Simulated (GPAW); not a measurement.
**Energy-loss spectra of Ba3SbP at finite momentum**

What would EELS show for Ba3SbP at finite q?

Calculated with GPAW 26.7.0; DFT, PBE, plane-wave PAW (GPAW data sets), scalar-relativistic, RPA, finite momentum transfer.

### Step 1. The structure

Symmetry: Pm-3m, No. 221, cubic system. Conventional cell: a = 6.113 Å, b = 6.113 Å, c = 6.113 Å, α = 90.00°, β = 90.00°, γ = 90.00°. Nearest to Ba lie 2 P at 3.06 Å and 8 Ba at 4.32 Å and 4 Sb at 4.32 Å. Nearest to Sb lie 12 Ba at 4.32 Å. Nearest to P lie 6 Ba at 3.06 Å. Farther neighbours are not listed.

### Step 2. Ground state

First the ground state: is it a metal or has it a gap?

This step: DFT, PBE, plane-wave PAW (GPAW data sets), scalar-relativistic, ground state (GPAW 26.7.0).

The input, gs.py:

```python
from ase import Atoms
from ase.dft.bandgap import bandgap
from gpaw import GPAW, PW, FermiDirac

atoms = Atoms(['Ba', 'Ba', 'Ba', 'Sb', 'P'],
              cell=[[6.113177000000, 0.000000000000, 0.000000000000],
                    [0.000000000000, 6.113177000000, 0.000000000000],
                    [0.000000000000, 0.000000000000, 6.113177000000]],
              scaled_positions=[[0.500000000000, 0.500000000000, 0.000000000000],
                                [0.500000000000, 0.000000000000, 0.500000000000],
                                [0.000000000000, 0.500000000000, 0.500000000000],
                                [0.000000000000, 0.000000000000, 0.000000000000],
                                [0.500000000000, 0.500000000000, 0.500000000000]],
              pbc=[True, True, True])
atoms.calc = GPAW(mode=PW(450), xc='PBE', kpts={'size': (4, 4, 4), 'gamma': True},
                  occupations=FermiDirac(0.05), maxiter=150, txt='gs.txt')
print('energy (eV)', atoms.get_potential_energy())
print('Fermi level (eV)', atoms.calc.get_fermi_level())
print('valence electrons', atoms.calc.get_number_of_electrons())
print('gap (eV)', bandgap(atoms.calc, output=None)[0])
print('direct gap (eV)', bandgap(atoms.calc, direct=True, output=None)[0])
atoms.calc.write('gs.gpw')
```

Command:

```bash
$ OMP_NUM_THREADS=1 python gs.py
```

Numbers of over 12 decimals in the logs are rounded to 6 here.

The log of the run:

```text
__  _  _
 | _ |_)|_||  |
 |__||  | ||/\| - 26.7.0

Versions:
  Python: 3.12.14
  ASE:    3.29.0
  Numpy:  2.5.5
  Scipy:  1.18.1
  Libxc:  7.0.0

Input parameters:
  mode=PW(ecut=450.000000),
  kpts=MonkhorstPack(size=(4, 4, 4), gamma=True),
  maxiter=150,
  occupations=Occupations(name='fermi-dirac', width=0.05, fixmagmom=False),
  xc=XC(name='PBE')

Diagonalizing LCAO Hamiltonian
Converting LCAO to pw mode
[...]
|         17 |        -4.128 |     2.000 |
|         18 |        -2.694 |     2.000 |
[...]
|         26 |         5.492 |     0.002 |
|         27 |         5.492 |     0.002 |

Gap: 0.313 eV
Transition (v -> c):
  (s=0, k=0, n=24, [0.00, 0.00, 0.00]) -> (s=0, k=0, n=25, [0.00, 0.00, 0.00])
No difference between direct/indirect transitions

--- standard output ---
energy (eV) -19.617967
Fermi level (eV) 5.156380
valence electrons 50.0
gap (eV) 0.312726
direct gap (eV) 0.312726
[key lines of the parts left out:]
Converged in 10 steps
Free energy:     -19.618453
dipole moment: (-59.031739, -59.031739, -59.031739)  # |e|*Ang
```

The job ended after 15 s (1 thread of Intel Xeon 6975P-C (Granite Rapids), shared host; peak memory 0.21 GiB).

Read-outs, printed or worked out from the files:

* energy: -19.62 eV
* Fermi energy: 5.156 eV
* gap on the k-mesh: 0.3127 eV
* direct gap on the mesh: 0.3127 eV
* electrons: 50

There is a gap, 0.31 eV on this mesh (points off the mesh can give less).

### Step 3. Bands for the response

The response needs many more empty bands than the density does.

This step: DFT, PBE, plane-wave PAW (GPAW data sets), scalar-relativistic, bands at fixed density (GPAW 26.7.0).

The input, nscf.py:

```python
from ase.dft.bandgap import bandgap
from gpaw import GPAW, FermiDirac

calc = GPAW('gs.gpw').fixed_density(kpts={'size': (4, 4, 4), 'gamma': True}, nbands=103, convergence={'bands': 97},
                                    occupations=FermiDirac(0.001), txt='nscf.txt')
print('gap (eV)', bandgap(calc, output=None)[0])
print('direct gap (eV)', bandgap(calc, direct=True, output=None)[0])
print('top band over the Fermi level (eV)', min(calc.get_eigenvalues(kpt=k)[96] for k in range(len(calc.get_ibz_k_points()))) - calc.get_fermi_level())
calc.write('full.gpw', mode='all')
```

Command:

```bash
$ OMP_NUM_THREADS=1 python nscf.py
```

The log of the run:

```text
Diagonalizing LCAO Hamiltonian
Converting LCAO to pw mode
convergence criteria:
- Maximum integral of absolute [eigenst]ate change: 4e-08 eV^2 / valence electron
maximum number of iterations: 150

SCF iterations
|iter     |      energy | eigst |  dens |
|iter:   1||             | +3.63 |       |
|iter:   2||             | +2.48 |       |
|iter:   3||             | +1.61 |       |
[...]
[... 28 further cycles ...]
[...]
|iter:  46||             | -7.33 |       |
|iter:  47||             | -7.36 |       |
|iter:  48||             | -7.49c|       |
SCF steps: 48
  __  _  _
 | _ |_)|_||  |
 |__||  | ||/\| - 26.7.0

Versions:
  Python: 3.12.14
  ASE:    3.29.0
  Numpy:  2.5.5
  Scipy:  1.18.1
  Libxc:  7.0.0

Input parameters:
  mode=PW(ecut=450.000000),
  convergence={'bands': 97},
  gpts=array([30, 30, 30]),
  kpts=MonkhorstPack(size=(4, 4, 4), gamma=True),
  maxiter=150,
  nbands=103,
  occupations=Occupations(name='fermi-dirac', width=0.001, fixmagmom=False),
  parallel={},
  xc=XC(name='PBE')

--- standard output ---
gap (eV) 0.312726
direct gap (eV) 0.312726
top band over the Fermi level (eV) 20.547364
```

Wall time 3.3 min (1 thread); peak memory 0.31 GiB.

### Step 4. Loss at finite momentum

The inverse dielectric function at finite momentum is what electrons and inelastic X-rays measure.

This step: DFT, PBE, plane-wave PAW (GPAW data sets), scalar-relativistic, RPA, finite momentum transfer (GPAW 26.7.0).

The input, eels.py:

```python
import numpy as np
from gpaw.response.df import DielectricFunction

df = DielectricFunction('full.gpw', frequencies={'type': 'nonlinear', 'domega0': 0.03, 'omega2': 8},
                        ecut=50,
                        eta=0.1,
                        nbands=97,
                        txt='df.txt')
for i, q_c in enumerate([[0.0000000000, 0.2500000000, 0.0000000000], [0.0000000000, 0.5000000000, 0.0000000000], [0.0000000000, 0.7500000000, 0.0000000000], [0.0000000000, 1.0000000000, 0.0000000000]]):
    df.get_eels_spectrum(xc='RPA', q_c=np.array(q_c), filename=f'eels_{i}.csv')
```

Command:

```bash
$ OMP_NUM_THREADS=1 python eels.py
```

The log of the run:

```text
Using integrator: PointIntegrator
NonLinearFrequencyDescriptor(from 0.000 to 49.845 eV, 465 points)
Nonperiodic BCs:  [False False False]
Using integrator: PointIntegrator
NonLinearFrequencyDescriptor(from 0.000 to 49.845 eV, 465 points)
Nonperiodic BCs:  [False False False]

Calculating chi0 body with:
    Ground state adapter containing:
    Number of spins: 1
    Number of kpoints: 64
    Number of irreducible kpoints: 10
    Number of completely occupied states: 25
    Number of partially occupied states: 25

    Linear response parametrization:
    q_c: [0.0, 0.25, 0.0]
    Number of frequency points: 465
    Planewave cutoff: 50.0
    Number of bands: 97
    Number of planewaves: 179
    Broadening (eta): 0.1

Integrating chi0 body.

Symmetries of q_c:
    Direct symmetries (Uq -> q): 8
    Indirect symmetries (TUq -> q): 0
In total 8 allowed symmetries.

24 groups of equivalent kpoints. 62.5% reduction.

Integral kind: spectral function
```

Wall time 62 s (1 thread); peak memory 1.1 GiB.

Numbers from this step:

```
centre of weight of the strongest loss peak in the window : 9.799 eV
```

The loss function −Im 1/ε(q,E) has structure finer than the step of the table below, so its rows give means over 0.5 eV, whole bins alone (the curve runs from 0 to 20.4 eV). Peaks (eV: height): q = 0.26 Å⁻¹ 5.92: 0.748, 10.31: 1.72, 15.93: 0.790, 18.85: 0.720; q = 0.51 Å⁻¹ 6.12: 0.737, 9.62: 0.989, 10.24: 0.847, 11.33: 1.05, 12.67: 0.768, 16.03: 0.774, 18.74: 0.723; q = 0.77 Å⁻¹ 5.92: 0.593, 9.48: 0.791, 11.25: 0.617, 12.18: 0.749, 13.00: 0.618, 15.93: 0.661, 18.74: 0.701.

The momentum lies along (0.00, 1.00, 0.00); shown as far as the bands summed reach, 20 eV; sum at mesh points, not converged in k. Loss function −Im 1/ε(q,E) against energy loss; means over each step:

| energy loss (eV) | q = 0.26 Å⁻¹ | q = 0.51 Å⁻¹ | q = 0.77 Å⁻¹ |
| --- | --- | --- | --- |
| 0.5 | 0.00273 | 0.00171 | 0.00162 |
| 1.0 | 0.0138 | 0.00570 | 0.00606 |
| 1.5 | 0.0426 | 0.0191 | 0.0196 |
| 2.0 | 0.0608 | 0.0511 | 0.0463 |
| 2.5 | 0.0817 | 0.0627 | 0.0714 |
| 3.0 | 0.111 | 0.113 | 0.109 |
| 3.5 | 0.197 | 0.191 | 0.156 |
| 4.0 | 0.180 | 0.161 | 0.150 |
| 4.5 | 0.215 | 0.184 | 0.194 |
| 5.0 | 0.248 | 0.242 | 0.266 |
| 5.5 | 0.363 | 0.449 | 0.423 |
| 6.0 | 0.541 | 0.608 | 0.500 |
| 6.5 | 0.473 | 0.512 | 0.393 |
| 7.0 | 0.442 | 0.475 | 0.345 |
| 7.5 | 0.337 | 0.434 | 0.323 |
| 8.0 | 0.664 | 0.397 | 0.348 |
| 8.5 | 0.756 | 0.470 | 0.347 |
| 9.0 | 1.06 | 0.690 | 0.450 |
| 9.5 | 1.19 | 0.934 | 0.668 |
| 10.0 | 1.38 | 0.705 | 0.574 |
| 10.5 | 1.15 | 0.746 | 0.494 |
| 11.0 | 0.776 | 0.767 | 0.489 |
| 11.5 | 0.792 | 0.853 | 0.556 |
| 12.0 | 0.624 | 0.635 | 0.583 |
| 12.5 | 0.658 | 0.694 | 0.624 |
| 13.0 | 0.467 | 0.542 | 0.577 |
| 13.5 | 0.432 | 0.515 | 0.485 |
| 14.0 | 0.359 | 0.407 | 0.395 |
| 14.5 | 0.389 | 0.403 | 0.362 |
| 15.0 | 0.439 | 0.412 | 0.426 |
| 15.5 | 0.537 | 0.575 | 0.544 |
| 16.0 | 0.735 | 0.707 | 0.632 |
| 16.5 | 0.557 | 0.538 | 0.506 |
| 17.0 | 0.564 | 0.488 | 0.449 |
| 17.5 | 0.487 | 0.479 | 0.464 |
| 18.0 | 0.451 | 0.463 | 0.477 |
| 18.5 | 0.573 | 0.583 | 0.586 |
| 19.0 | 0.602 | 0.584 | 0.532 |
| 19.5 | 0.480 | 0.497 | 0.484 |
| 20.0 | 0.530 | 0.529 | 0.496 |

### Step 5. Summary of results

- centre of weight of the strongest loss peak in the window (loss at finite momentum, q = 0.26 per Å): 9.80 eV

At q = 0.26 Å⁻¹ the loss function has distinct maxima near 8.1 eV, 9.8 eV, 10.3 eV and 16.0 eV. Heights and fine structure depend on the k-mesh and the broadening typed. Spin-orbit coupling is left out although heavy atoms are present. The window ends at 20 eV, and stronger loss can lie above it. Excitons are missing, and the PBE gap shifts the onset of loss.

[Machine, clock and banner lines and Python warnings are left out of the logs.]

[Logs are printed without paths, hosts, clocks, repeated set-up lines and the standing remarks that a program may print on its own settings, such as how far it seeks lower states.]

[Hosts, paths, dates, database ids (printed as entryN), source tags and the programs' standing remarks are cut or masked in the printed files.]
